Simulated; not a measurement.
# H_N (+1) in a 120-atom cell of Be3N2 (P6_3/mmc)

Aim: the structure, spin and electronic states of H_N in Be3N2 (P6_3/mmc) with charge +1. The model is a cell of 120 host atoms with 1 N taken out and 1 H put in.

Calculated with an electronic-structure code; plane-wave PAW DFT, PBEsol; relaxation and single points of a defect supercell at fixed charge in a uniform background.

## Step 1: Starting point

The cell holds 120 atoms: 72 Be, 47 N and 1 H. Its edges and angles: a = 9.829 Å, b = 9.829 Å, c = 9.710 Å, α = 90.0°, β = 90.0°, γ = 120.0°. It derives from Be3N2 (space group P6_3/mmc). Nearest the centre at fractional (0.500, 0.500, 0.500): H112 at 0.00 Å, Be42 at 1.81 Å, Be70 at 1.81 Å, Be95 at 1.81 Å, Be94 at 1.81 Å, Be101 at 1.81 Å, Be6 at 1.81 Å, Be103 at 2.43 Å. The cell carries charge +1.

Known beforehand: the electronic dielectric constant, (4.54, 4.54, 5.47), and the static one, (11.71, 11.71, 32.82), from a response run on this crystal (DFPT, PBEsol) at that run's own cell.

The cell's shortest repeat is 9.7 Å.

The total moment is held at 1 μB.

## Step 2: Relaxing the atoms, PBEsol

Each atom starts 0.05 Å or so off its site in a random direction: a symmetric start keeps its symmetry, and would miss off-centre moves and Jahn–Teller distortions. Forces are taken at one point at (¼, ¼, ¼). The cell holds 1 electron fewer than the neutral one, with a uniform background that keeps it neutral on the whole. The electron count is odd, so at least one spin is unpaired; this run locks the moment at 1 μB.

qp1_M1.relax/input.yaml reads:

```yaml
crystal:
  lattice:
    - [8.51188336, 4.91433815, 0.0]
    - [-8.51188336, 4.91433815, 0.0]
    - [0.0, 0.0, 9.71005664]
  atoms:
    - { symbol: Be, position: [0.0, 0.33333333, 0.07824696] }
    - { symbol: Be, position: [0.16666667, 0.16666667, 0.07824696] }
    - { symbol: Be, position: [0.33333333, 0.0, 0.07824696] }
    - { symbol: Be, position: [0.0, 0.16666667, 0.57824696] }
    - { symbol: Be, position: [0.16666667, 0.0, 0.57824696] }
    - { symbol: Be, position: [0.33333333, 0.33333333, 0.57824696] }
    - { symbol: Be, position: [0.0, 0.16666667, 0.92175304] }
    - { symbol: Be, position: [0.16666667, 0.0, 0.92175304] }
    - { symbol: Be, position: [0.33333333, 0.33333333, 0.92175304] }
    - { symbol: Be, position: [0.0, 0.33333333, 0.42175304] }
    - { symbol: Be, position: [0.16666667, 0.16666667, 0.42175304] }
    - { symbol: Be, position: [0.33333333, 0.0, 0.42175304] }
    - { symbol: Be, position: [0.0, 0.0, 0.25] }
    - { symbol: Be, position: [0.16666667, 0.33333333, 0.25] }
    - { symbol: Be, position: [0.33333333, 0.16666667, 0.25] }
    - { symbol: Be, position: [0.0, 0.0, 0.75] }
    - { symbol: Be, position: [0.16666667, 0.33333333, 0.75] }
    - { symbol: Be, position: [0.33333333, 0.16666667, 0.75] }
    - { symbol: "N", position: [0.0, 0.0, 0.0] }
    - { symbol: "N", position: [0.16666667, 0.33333333, 0.0] }
    - { symbol: "N", position: [0.33333333, 0.16666667, 0.0] }
    - { symbol: "N", position: [0.0, 0.0, 0.5] }
    - { symbol: "N", position: [0.16666667, 0.33333333, 0.5] }
    - { symbol: "N", position: [0.33333333, 0.16666667, 0.5] }
    - { symbol: "N", position: [0.0, 0.33333333, 0.25] }
    - { symbol: "N", position: [0.16666667, 0.16666667, 0.25] }
    - { symbol: "N", position: [0.33333333, 0.0, 0.25] }
    - { symbol: "N", position: [0.0, 0.16666667, 0.75] }
    - { symbol: "N", position: [0.16666667, 0.0, 0.75] }
    - { symbol: "N", position: [0.33333333, 0.33333333, 0.75] }
    - { symbol: Be, position: [0.0, 0.83333333, 0.07824696] }
    - { symbol: Be, position: [0.16666667, 0.66666667, 0.07824696] }
    - { symbol: Be, position: [0.33333333, 0.5, 0.07824696] }
    - { symbol: Be, position: [0.0, 0.66666667, 0.57824696] }
    - { symbol: Be, position: [0.16666667, 0.5, 0.57824696] }
    - { symbol: Be, position: [0.33333333, 0.83333333, 0.57824696] }
    - { symbol: Be, position: [0.0, 0.66666667, 0.92175304] }
    - { symbol: Be, position: [0.16666667, 0.5, 0.92175304] }
    - { symbol: Be, position: [0.33333333, 0.83333333, 0.92175304] }
    - { symbol: Be, position: [0.0, 0.83333333, 0.42175304] }
    - { symbol: Be, position: [0.16666667, 0.66666667, 0.42175304] }
    - { symbol: Be, position: [0.33333333, 0.5, 0.42175304] }
    - { symbol: Be, position: [0.0, 0.5, 0.25] }
    - { symbol: Be, position: [0.16666667, 0.83333333, 0.25] }
    - { symbol: Be, position: [0.33333333, 0.66666667, 0.25] }
    - { symbol: Be, position: [0.0, 0.5, 0.75] }
    - { symbol: Be, position: [0.16666667, 0.83333333, 0.75] }
    - { symbol: Be, position: [0.33333333, 0.66666667, 0.75] }
    - { symbol: "N", position: [0.0, 0.5, 0.0] }
    - { symbol: "N", position: [0.16666667, 0.83333333, 0.0] }
    - { symbol: "N", position: [0.33333333, 0.66666667, 0.0] }
    - { symbol: "N", position: [0.0, 0.5, 0.5] }
    - { symbol: "N", position: [0.16666667, 0.83333333, 0.5] }
    - { symbol: "N", position: [0.33333333, 0.66666667, 0.5] }
    - { symbol: "N", position: [0.0, 0.83333333, 0.25] }
    - { symbol: "N", position: [0.16666667, 0.66666667, 0.25] }
    - { symbol: "N", position: [0.33333333, 0.5, 0.25] }
    - { symbol: "N", position: [0.0, 0.66666667, 0.75] }
    - { symbol: "N", position: [0.16666667, 0.5, 0.75] }
    - { symbol: "N", position: [0.33333333, 0.83333333, 0.75] }
    - { symbol: Be, position: [0.5, 0.33333333, 0.07824696] }
    - { symbol: Be, position: [0.66666667, 0.16666667, 0.07824696] }
    - { symbol: Be, position: [0.83333333, 0.0, 0.07824696] }
    - { symbol: Be, position: [0.5, 0.16666667, 0.57824696] }
    - { symbol: Be, position: [0.66666667, 0.0, 0.57824696] }
    - { symbol: Be, position: [0.83333333, 0.33333333, 0.57824696] }
    - { symbol: Be, position: [0.5, 0.16666667, 0.92175304] }
    - { symbol: Be, position: [0.66666667, 0.0, 0.92175304] }
    - { symbol: Be, position: [0.83333333, 0.33333333, 0.92175304] }
    - { symbol: Be, position: [0.5, 0.33333333, 0.42175304] }
    - { symbol: Be, position: [0.66666667, 0.16666667, 0.42175304] }
    - { symbol: Be, position: [0.83333333, 0.0, 0.42175304] }
    - { symbol: Be, position: [0.5, 0.0, 0.25] }
    - { symbol: Be, position: [0.66666667, 0.33333333, 0.25] }
    - { symbol: Be, position: [0.83333333, 0.16666667, 0.25] }
    - { symbol: Be, position: [0.5, 0.0, 0.75] }
    - { symbol: Be, position: [0.66666667, 0.33333333, 0.75] }
    - { symbol: Be, position: [0.83333333, 0.16666667, 0.75] }
    - { symbol: "N", position: [0.5, 0.0, 0.0] }
    - { symbol: "N", position: [0.66666667, 0.33333333, 0.0] }
    - { symbol: "N", position: [0.83333333, 0.16666667, 0.0] }
    - { symbol: "N", position: [0.5, 0.0, 0.5] }
    - { symbol: "N", position: [0.66666667, 0.33333333, 0.5] }
    - { symbol: "N", position: [0.83333333, 0.16666667, 0.5] }
    - { symbol: "N", position: [0.5, 0.33333333, 0.25] }
    - { symbol: "N", position: [0.66666667, 0.16666667, 0.25] }
    - { symbol: "N", position: [0.83333333, 0.0, 0.25] }
    - { symbol: "N", position: [0.5, 0.16666667, 0.75] }
    - { symbol: "N", position: [0.66666667, 0.0, 0.75] }
    - { symbol: "N", position: [0.83333333, 0.33333333, 0.75] }
    - { symbol: Be, position: [0.5, 0.83333333, 0.07824696] }
    - { symbol: Be, position: [0.66666667, 0.66666667, 0.07824696] }
    - { symbol: Be, position: [0.83333333, 0.5, 0.07824696] }
    - { symbol: Be, position: [0.5, 0.66666667, 0.57824696] }
    - { symbol: Be, position: [0.66666667, 0.5, 0.57824696] }
    - { symbol: Be, position: [0.83333333, 0.83333333, 0.57824696] }
    - { symbol: Be, position: [0.5, 0.66666667, 0.92175304] }
    - { symbol: Be, position: [0.66666667, 0.5, 0.92175304] }
    - { symbol: Be, position: [0.83333333, 0.83333333, 0.92175304] }
    - { symbol: Be, position: [0.5, 0.83333333, 0.42175304] }
    - { symbol: Be, position: [0.66666667, 0.66666667, 0.42175304] }
    - { symbol: Be, position: [0.83333333, 0.5, 0.42175304] }
    - { symbol: Be, position: [0.5, 0.5, 0.25] }
    - { symbol: Be, position: [0.66666667, 0.83333333, 0.25] }
    - { symbol: Be, position: [0.83333333, 0.66666667, 0.25] }
    - { symbol: Be, position: [0.5, 0.5, 0.75] }
    - { symbol: Be, position: [0.66666667, 0.83333333, 0.75] }
    - { symbol: Be, position: [0.83333333, 0.66666667, 0.75] }
    - { symbol: "N", position: [0.5, 0.5, 0.0] }
    - { symbol: "N", position: [0.66666667, 0.83333333, 0.0] }
    - { symbol: "N", position: [0.83333333, 0.66666667, 0.0] }
    - { symbol: H, position: [0.5, 0.5, 0.5] }
    - { symbol: "N", position: [0.66666667, 0.83333333, 0.5] }
    - { symbol: "N", position: [0.83333333, 0.66666667, 0.5] }
    - { symbol: "N", position: [0.5, 0.83333333, 0.25] }
    - { symbol: "N", position: [0.66666667, 0.66666667, 0.25] }
    - { symbol: "N", position: [0.83333333, 0.5, 0.25] }
    - { symbol: "N", position: [0.5, 0.66666667, 0.75] }
    - { symbol: "N", position: [0.66666667, 0.5, 0.75] }
    - { symbol: "N", position: [0.83333333, 0.83333333, 0.75] }
  host:
    repeats: [2, 2, 1]
    atoms:
      - { symbol: Be, position: [0.0, 0.66666667, 0.07824696] }
      - { symbol: Be, position: [0.33333333, 0.33333333, 0.07824696] }
      # ... 28 more atoms of the perfect host
total_charge: 1
basis:
  ecutwfc: 420
  xc_grid: 2
hamiltonian:
  xc: pbesol
kpoints:
  mp_grid: { grid: [1, 1, 1], shift: [0.25, 0.25, 0.25] }
magnetization:
  spin_polarized: true
  initial_magnetization: 1
  spin_locking: { lock_magnetization: hard }
scf:
  occupations: { method: fixed }
  max_iter: 100
output:
  forces: true
  charged_corrections:
    epsilon: [4.54, 4.54, 5.47]
    static_epsilon: [11.71, 11.71, 32.82]
    defect_position: [0.5, 0.5, 0.5]
relax:
  f_tol: 0.02
  max_steps: 80
  random_displacement: { amplitude: 0.05, seed: 9432 }
checkpoint:
  write: "../qp1_M1.relax.run"
  compress: false
  write_wavefunctions: true
  write_every: 100000
```

Run with:

```console
> dft run input.yaml --threads 4 --pin off --max-ram 7536MiB --backend cpu --events-out ev --progress --plain --runs-dir out
```

Numbers of over 12 decimals in the logs are rounded to 6 here.

The program printed:

```text
[... repeated set-up lines and file paths are left out, and long positions are rounded to six places ...]
Engine: dft, aarch64-unknown-linux-gnu
Pseudopotentials: kind: paw
Pseudopotential: Be, paw, valence charge 2, recommended cutoff 420 eV (normal), Be.paw
Pseudopotential: N, paw, valence charge 5, recommended cutoff 420 eV (normal), N.paw
Pseudopotential: H, paw, valence charge 1, recommended cutoff 420 eV (normal), H.paw
Functional definition: PBEsol
  exchange = pbesol_x
  correlation = pbesol_c
Crystal: 120 atoms, lattice volume = 812.349 Å³
Basis set: ecut = 420 eV, 15933 PW (Γ), exchange–correlation on 144×144×144 points (8 copies of the dense FFT grid, shifted against one another)
Bands: 310, of which v1, the nominal top of the filled ones, is band 190 counted from 1 (189 counted from 0)
Symmetry: 1 space group operations
k-points: 1
Non-local potential: Be, projectors of the file, l = 0: 2, l = 1: 2, l = 2: 1
Non-local potential: N, projectors of the file, l = 0: 2, l = 1: 2, l = 2: 1
Non-local potential: H, projectors of the file, l = 0: 2, l = 1: 1
PAW form: soft (Blöchl's): semilocal exchange-correlation on the pseudo side does not see the compensation charge
PAW frozen core: Be, regenerated for the run's functional, and the local potential with it (the file was generated under x = pbe(κ = 0.804, μ = 0.219515), c = pbe(β = 0.066725))
PAW frozen core: N, regenerated for the run's functional, and the local potential with it (the file was generated under x = pbe(κ = 0.804, μ = 0.219515), c = pbe(β = 0.066725))
PAW one-centre angular grid: Be, 110 points (default); XC on 64 Gauss nodes
PAW one-centre angular grid: N, 110 points (default); XC on 64 Gauss nodes
PAW one-centre angular grid: H, 110 points (default); XC on 64 Gauss nodes
Initial density: superposition of atomic densities (chi_scale 0.1, normalization cell, long waves kept (reshape's long-wave potential 0.24 eV rms))
Starting moments: Σ|m| = 1 μB on 120 of 120 sites
Initial wavefunctions: pseudopotential atomic-orbital guess
Functional: x = pbesol(κ = 0.804, μ = 0.123457), c = pbesol(β = 0.046)
SCF iter   1: F=—  HF=-24487.031774 eV  |F-HF|=—  |Δ(HF+E_count)|=         —  Δρ=6.10e-2 (↑6.04e-2 ↓6.10e-2)  dr2=1.38e2  dr2_m=7.81e-2  M=1.000 μB ∫|m|=1.002 μB  β_m=0.30  ethr=3.10e-3  ⟨swp⟩=6.0  Hψ=2275  notcnv=0  defer=236
preconditioner: auto → Resta (q_TF=auto, 2.403 Å⁻¹)  ε∞=3.4  [insulator: Δε(μ)=0.475 eV  Ē_g=16.359 eV  n_scr=198 (ndim 8)  ℏωp=25.4 eV  f_vac=0.000  ε∞_Penn≈3.4]
spin=Collinear: Resta preconditioning applied to the charge; magnetization (m = ρ↑ − ρ↓) channel mixes plain (no charge-response kernel on spin).
SCF iter   2: F=—  HF=-24454.662313 eV  |F-HF|=—  |Δ(HF+E_count)|=    3.24e1  Δρ=3.13e-2 (↑3.10e-2 ↓3.13e-2)  dr2=3.69e1  dr2_m=4.20e-2  M=1.000 μB ∫|m|=1.007 μB  β_m=0.45  ethr=3.10e-3  ⟨swp⟩=2.0  Hψ=1014  notcnv=0  defer=236
SCF iter   3: F=—  HF=-24444.901001 eV  |F-HF|=—  |Δ(HF+E_count)|=    9.76e0  Δρ=1.25e-2 (↑1.25e-2 ↓1.24e-2)  dr2=3.14e0  dr2_m=6.73e-3  M=1.000 μB ∫|m|=1.035 μB  β_m=0.71  ethr=3.10e-3  ⟨swp⟩=2.0  Hψ=982  notcnv=0  defer=236
SCF iter   4: F=—  HF=-24444.423346 eV  |F-HF|=—  |Δ(HF+E_count)|=   4.78e-1  Δρ=1.71e-3 (↑1.69e-3 ↓1.71e-3)  dr2=9.92e-2  dr2_m=7.23e-5  M=1.000 μB ∫|m|=1.078 μB  β_m=0.68  ethr=8.29e-4  ⟨swp⟩=2.0  Hψ=659  notcnv=0  defer=237
SCF iter   5: F=—  HF=-24444.414086 eV  |F-HF|=—  |Δ(HF+E_count)|=   9.26e-3  Δρ=6.01e-4 (↑6.01e-4 ↓5.98e-4)  dr2=9.72e-3  dr2_m=2.06e-5  M=1.000 μB ∫|m|=1.069 μB  β_m=0.73  ethr=2.62e-5  ⟨swp⟩=2.0  Hψ=761  notcnv=0  defer=237
SCF iter   6: F=—  HF=-24444.415991 eV  |F-HF|=—  |Δ(HF+E_count)|=   1.90e-3  Δρ=1.89e-4 (↑1.89e-4 ↓1.78e-4)  dr2=6.57e-4  dr2_m=2.57e-6  M=1.000 μB ∫|m|=1.069 μB  β_m=0.84  ethr=2.56e-6  ⟨swp⟩=3.0  Hψ=1003  notcnv=0  defer=237
SCF iter   7: F=—  HF=-24444.416318 eV  |F-HF|=—  |Δ(HF+E_count)|=   3.27e-4  Δρ=4.25e-5 (↑4.17e-5 ↓4.25e-5)  dr2=6.18e-5  dr2_m=1.15e-7  M=1.000 μB ∫|m|=1.069 μB  β_m=0.81  ethr=1.73e-7  ⟨swp⟩=2.0  Hψ=672  notcnv=0  defer=237
SCF iter   8: F=-24444.416312 eV  HF=-24444.416319 eV  |F-HF|=6.56e-6  |Δ(HF+E_count)|=   7.40e-7  Δρ=1.80e-5 (↑1.80e-5 ↓1.77e-5)  dr2=9.54e-6  dr2_m=1.13e-8  M=1.000 μB ∫|m|=1.069 μB  ethr=2.64e-9  ⟨swp⟩=3.5  Hψ=1387  notcnv=0
SCF 1 converged in 8 iterations: F = -24444.416312 eV  dr2 = 9.54e-6
  greatest PAW one-centre occupation: 0.791 electrons in one spin orbital (limit 2), on the N atom at site 55 (counted from 0), in its partial waves of l = 0
relax step   1: F+E_penalty+E_count = -24444.41631201 eV  Δ(F+E_penalty+E_count) = +0.000e0 eV  max|allowed force component| = 2.951e0 eV/Å  Δτ_max = 0.0000 Å  (8 SCF iters, dr2 threshold 1.00e-5 eV, accepted)
[...]
relax step   2: F+E_penalty+E_count = -24446.91022734 eV  Δ(F+E_penalty+E_count) = -2.494e0 eV  max|allowed force component| = 1.519e0 eV/Å  Δτ_max = 0.1178 Å  (5 SCF iters, dr2 threshold 1.00e-4 eV, accepted)
relax step   3: F+E_penalty+E_count = -24447.88778407 eV  Δ(F+E_penalty+E_count) = -9.776e-1 eV  max|allowed force component| = 5.988e-1 eV/Å  Δτ_max = 0.1286 Å  (6 SCF iters, dr2 threshold 1.00e-4 eV, accepted)
relax step   4: F+E_penalty+E_count = -24448.05717377 eV  Δ(F+E_penalty+E_count) = -1.694e-1 eV  max|allowed force component| = 6.380e-1 eV/Å  Δτ_max = 0.1671 Å  (6 SCF iters, dr2 threshold 5.57e-5 eV, accepted)
relax step   5: F+E_penalty+E_count = -24448.16940410 eV  Δ(F+E_penalty+E_count) = -1.122e-1 eV  max|allowed force component| = 1.502e-1 eV/Å  Δτ_max = 0.1954 Å  (5 SCF iters, dr2 threshold 6.32e-5 eV, accepted)
relax step   6: F+E_penalty+E_count = -24448.18948123 eV  Δ(F+E_penalty+E_count) = -2.008e-2 eV  max|allowed force component| = 5.851e-2 eV/Å  Δτ_max = 0.0569 Å  (6 SCF iters, dr2 threshold 1.41e-6 eV, accepted)
relax step   7: F+E_penalty+E_count = -24448.19211249 eV  Δ(F+E_penalty+E_count) = -2.631e-3 eV  max|allowed force component| = 2.859e-2 eV/Å  Δτ_max = 0.0181 Å  (6 SCF iters, accepted)
relax step   8: F+E_penalty+E_count = -24448.19281451 eV  Δ(F+E_penalty+E_count) = -7.020e-4 eV  max|allowed force component| = 2.673e-2 eV/Å  Δτ_max = 0.0230 Å  (7 SCF iters, accepted)
relax step   9: F+E_penalty+E_count = -24448.19375960 eV  Δ(F+E_penalty+E_count) = -9.451e-4 eV  max|allowed force component| = 3.064e-2 eV/Å  Δτ_max = 0.0144 Å  (6 SCF iters, accepted)
relax step  10: F+E_penalty+E_count = -24448.19437296 eV  Δ(F+E_penalty+E_count) = -6.134e-4 eV  max|allowed force component| = 1.217e-2 eV/Å  Δτ_max = 0.0138 Å  (5 SCF iters, dr2 threshold 8.21e-7 eV, accepted)
[...]
relax step  11: F+E_penalty+E_count = -24448.19437301 eV  Δ(F+E_penalty+E_count) = -5.744e-8 eV  max|allowed force component| = 1.217e-2 eV/Å  Δτ_max = 0.0000 Å  (3 SCF iters, accepted)
NSCF: frozen V_eff on 1 k-points
the band table was solved once a step of the walk had ended and its energy, with any forces and stress, was formed, with the checks that follow a solve (3221 applications of the Hamiltonian). They found nothing against the state; [...]
SCF converged after 3 iterations
Magnetization: 1.0000 μB (190.0000 up, 189.0000 down)
Absolute magnetization: 1.0528 μB (∫|ρ↑−ρ↓|, with the PAW one-centre terms)
Spin contamination: 0.0023 ħ² per cell (⟨S²⟩ above its minimum at these occupations)
Per-site moments (μB) at R_I (Å): [(-4.6177739028225034e-7, 0.686642), (1.8632997576132367e-5, 0.686884), (-4.7041674133652056e-7, 0.686649), [... 117 left out ...]
Free energy (F): -24448.194373 eV
Harris-Foulkes:  -24448.194373 eV  (|F-HF|=8.48e-10)
Internal energy: -24448.194373 eV  (E = F + TS)
E sigma→0 (E₀):  -24448.194373 eV
Fermi energy:    9.991029 (↑ 9.991029, ↓ 7.531724) eV
--- Per-component energies (eV) ---
  E_band       = 636.500057
  E_kinetic    = 7839.583431
  E_local      = -9796.046156  (includes V_loc(G=0)·N_el)
  E_nonlocal   = 2475.875602
  E_hartree    = 3148.370663
  E_xc         = -4275.587096
  E_vxc        = -5156.938461  (∫ρ·V_xc dr)
  E_paw        = -9898.578429  (= ΣΔE_a)
  E_vpaw       = -1022.719081  (= ΣTr[D̂ρ^β])
  E_aug_tail   = 0.003310  (compensation charges beyond the density's cutoff)
  E_ewald      = -13943.822600
  E_core_change = 2.006900  (= ΣΔE_core)
  E_smearing   = -0.000000  (= −TS)
  E_closure    = 0.000000  (closes the sum)
  E_deformation_potential = 18.589464  (in the stress; not in F)
  Σ components = -24448.194373   (vs F -24448.194373, Δ=0.00e0)
--- Forces (eV/Å), atoms counted from 1 ---
  atom   1  Be    -0.00035087    -0.00030668     0.00022855
  atom   2  Be     0.00018691     0.00058524     0.00121055
  [... 3 atoms left out ...]
  atom   6  Be    -0.00133935     0.00220148    -0.00915374
  [... 35 atoms left out ...]
  atom  42  Be     0.00635122    -0.00766255    -0.00216418
  [... 27 atoms left out ...]
  atom  70  Be    -0.00683779    -0.00584933    -0.00524756
  [... 12 atoms left out ...]
  atom  83  N     -0.00095101    -0.00142858     0.00187233
  [... 10 atoms left out ...]
  atom  94  Be     0.00822597     0.00792059     0.00477924
  atom  95  Be    -0.00757094     0.00997284     0.00326992
  [... 5 atoms left out ...]
  atom 101  Be     0.00045024     0.00030896     0.00603751
  [... 1 atom left out ...]
  atom 103  Be     0.00074544    -0.00404180     0.00696259
  [... 2 atoms left out ...]
  atom 106  Be    -0.00126538    -0.00460097    -0.00357579
  [... 5 atoms left out ...]
  atom 112  H      0.00185722     0.00586478    -0.00414320
  [... 8 atoms left out ...]
  max |Σ_I F_I| component: 3.15e-5 eV/Å
--- Charged-cell corrections in eV (Makov–Payne, q = +1.000 e, ε = [11.710, 11.710, 32.820]) ---
  F (periodic)     = -24448.194373  (uncorrected; the corrections below are reported, never added to it)
  E_corr1          = +0.124288  (monopole, q²α_M/2ε̄L, of the cell on which ε is isotropic)
  F Makov-Payne    = -24448.070085  (F + E_corr1; no measured alignment; for a localised charge, not one spread in a band: unchecked)
  no potential alignment in this run, which stands beside a crystal: run the host's input off dft write-host-input, and read the two finished runs by dft place-levels (neither reads a slab, a wire or a sheet, whose cell leaves a vacuum)
--- Band table (eV) ---
  k-point 0 ↑: bands = ["-8.2680", "-8.0022", "-7.9908", "-7.8988", [... 302 left out ...] "19.3993", "19.4365", "19.4490", "19.5205"]
  k-point 0 ↓: bands = ["-8.2598", "-7.9918", "-7.9852", "-7.8887", [... 302 left out ...] "19.4251", "19.4576", "19.4646", "19.5451"]
--- Relaxed structure (11 steps of the walk, 11 accepted, 0 SCFs on fresh bases) ---
  F+E_penalty+E_count = -24448.19437301 eV   max|allowed force component| = 1.217e-2 eV/Å
  atoms:
    - { symbol: Be, position: [-0.000743, 0.333911, 0.077195] }
    - { symbol: Be, position: [0.167259, 0.167236, 0.076039] }
    [... 3 atoms left out ...]
    - { symbol: Be, position: [0.313955, 0.313928, 0.574694] }
    [... 35 atoms left out ...]
    - { symbol: Be, position: [0.315148, 0.490935, 0.419347] }
    [... 27 atoms left out ...]
    - { symbol: Be, position: [0.490944, 0.315094, 0.419353] }
    [... 12 atoms left out ...]
    - { symbol: N, position: [0.663217, 0.337510, 0.499861] }
    [... 10 atoms left out ...]
    - { symbol: Be, position: [0.511466, 0.689215, 0.581718] }
    - { symbol: Be, position: [0.689229, 0.511414, 0.581727] }
    [... 5 atoms left out ...]
    - { symbol: Be, position: [0.686865, 0.686827, 0.422649] }
    [... 1 atom left out ...]
    - { symbol: Be, position: [0.500426, 0.500395, 0.247049] }
    [... 2 atoms left out ...]
    - { symbol: Be, position: [0.503155, 0.503108, 0.745836] }
    [... 5 atoms left out ...]
    - { symbol: H, position: [0.440819, 0.440836, 0.480192] }
    [... 8 atoms left out ...]
```

The job ended after 3.6 min (4 threads of Arm Neoverse V2, shared host; peak memory 2.9 GiB).

[end of part 1 of 2]

[Logs are printed without paths, hosts, clocks, repeated set-up lines and the standing remarks that a program may print on its own settings, such as how far it seeks lower states.]

[Hosts, paths, dates, database ids (printed as entryN), source tags and the programs' standing remarks are cut or masked in the printed files.]

[A defect's name tells the site on which it was built; relaxed atoms can leave that site.]

[For some hosts the program warned that the k-mesh of the response run may be too coarse for force constants and the static dielectric constant; such warnings are not shown here.]
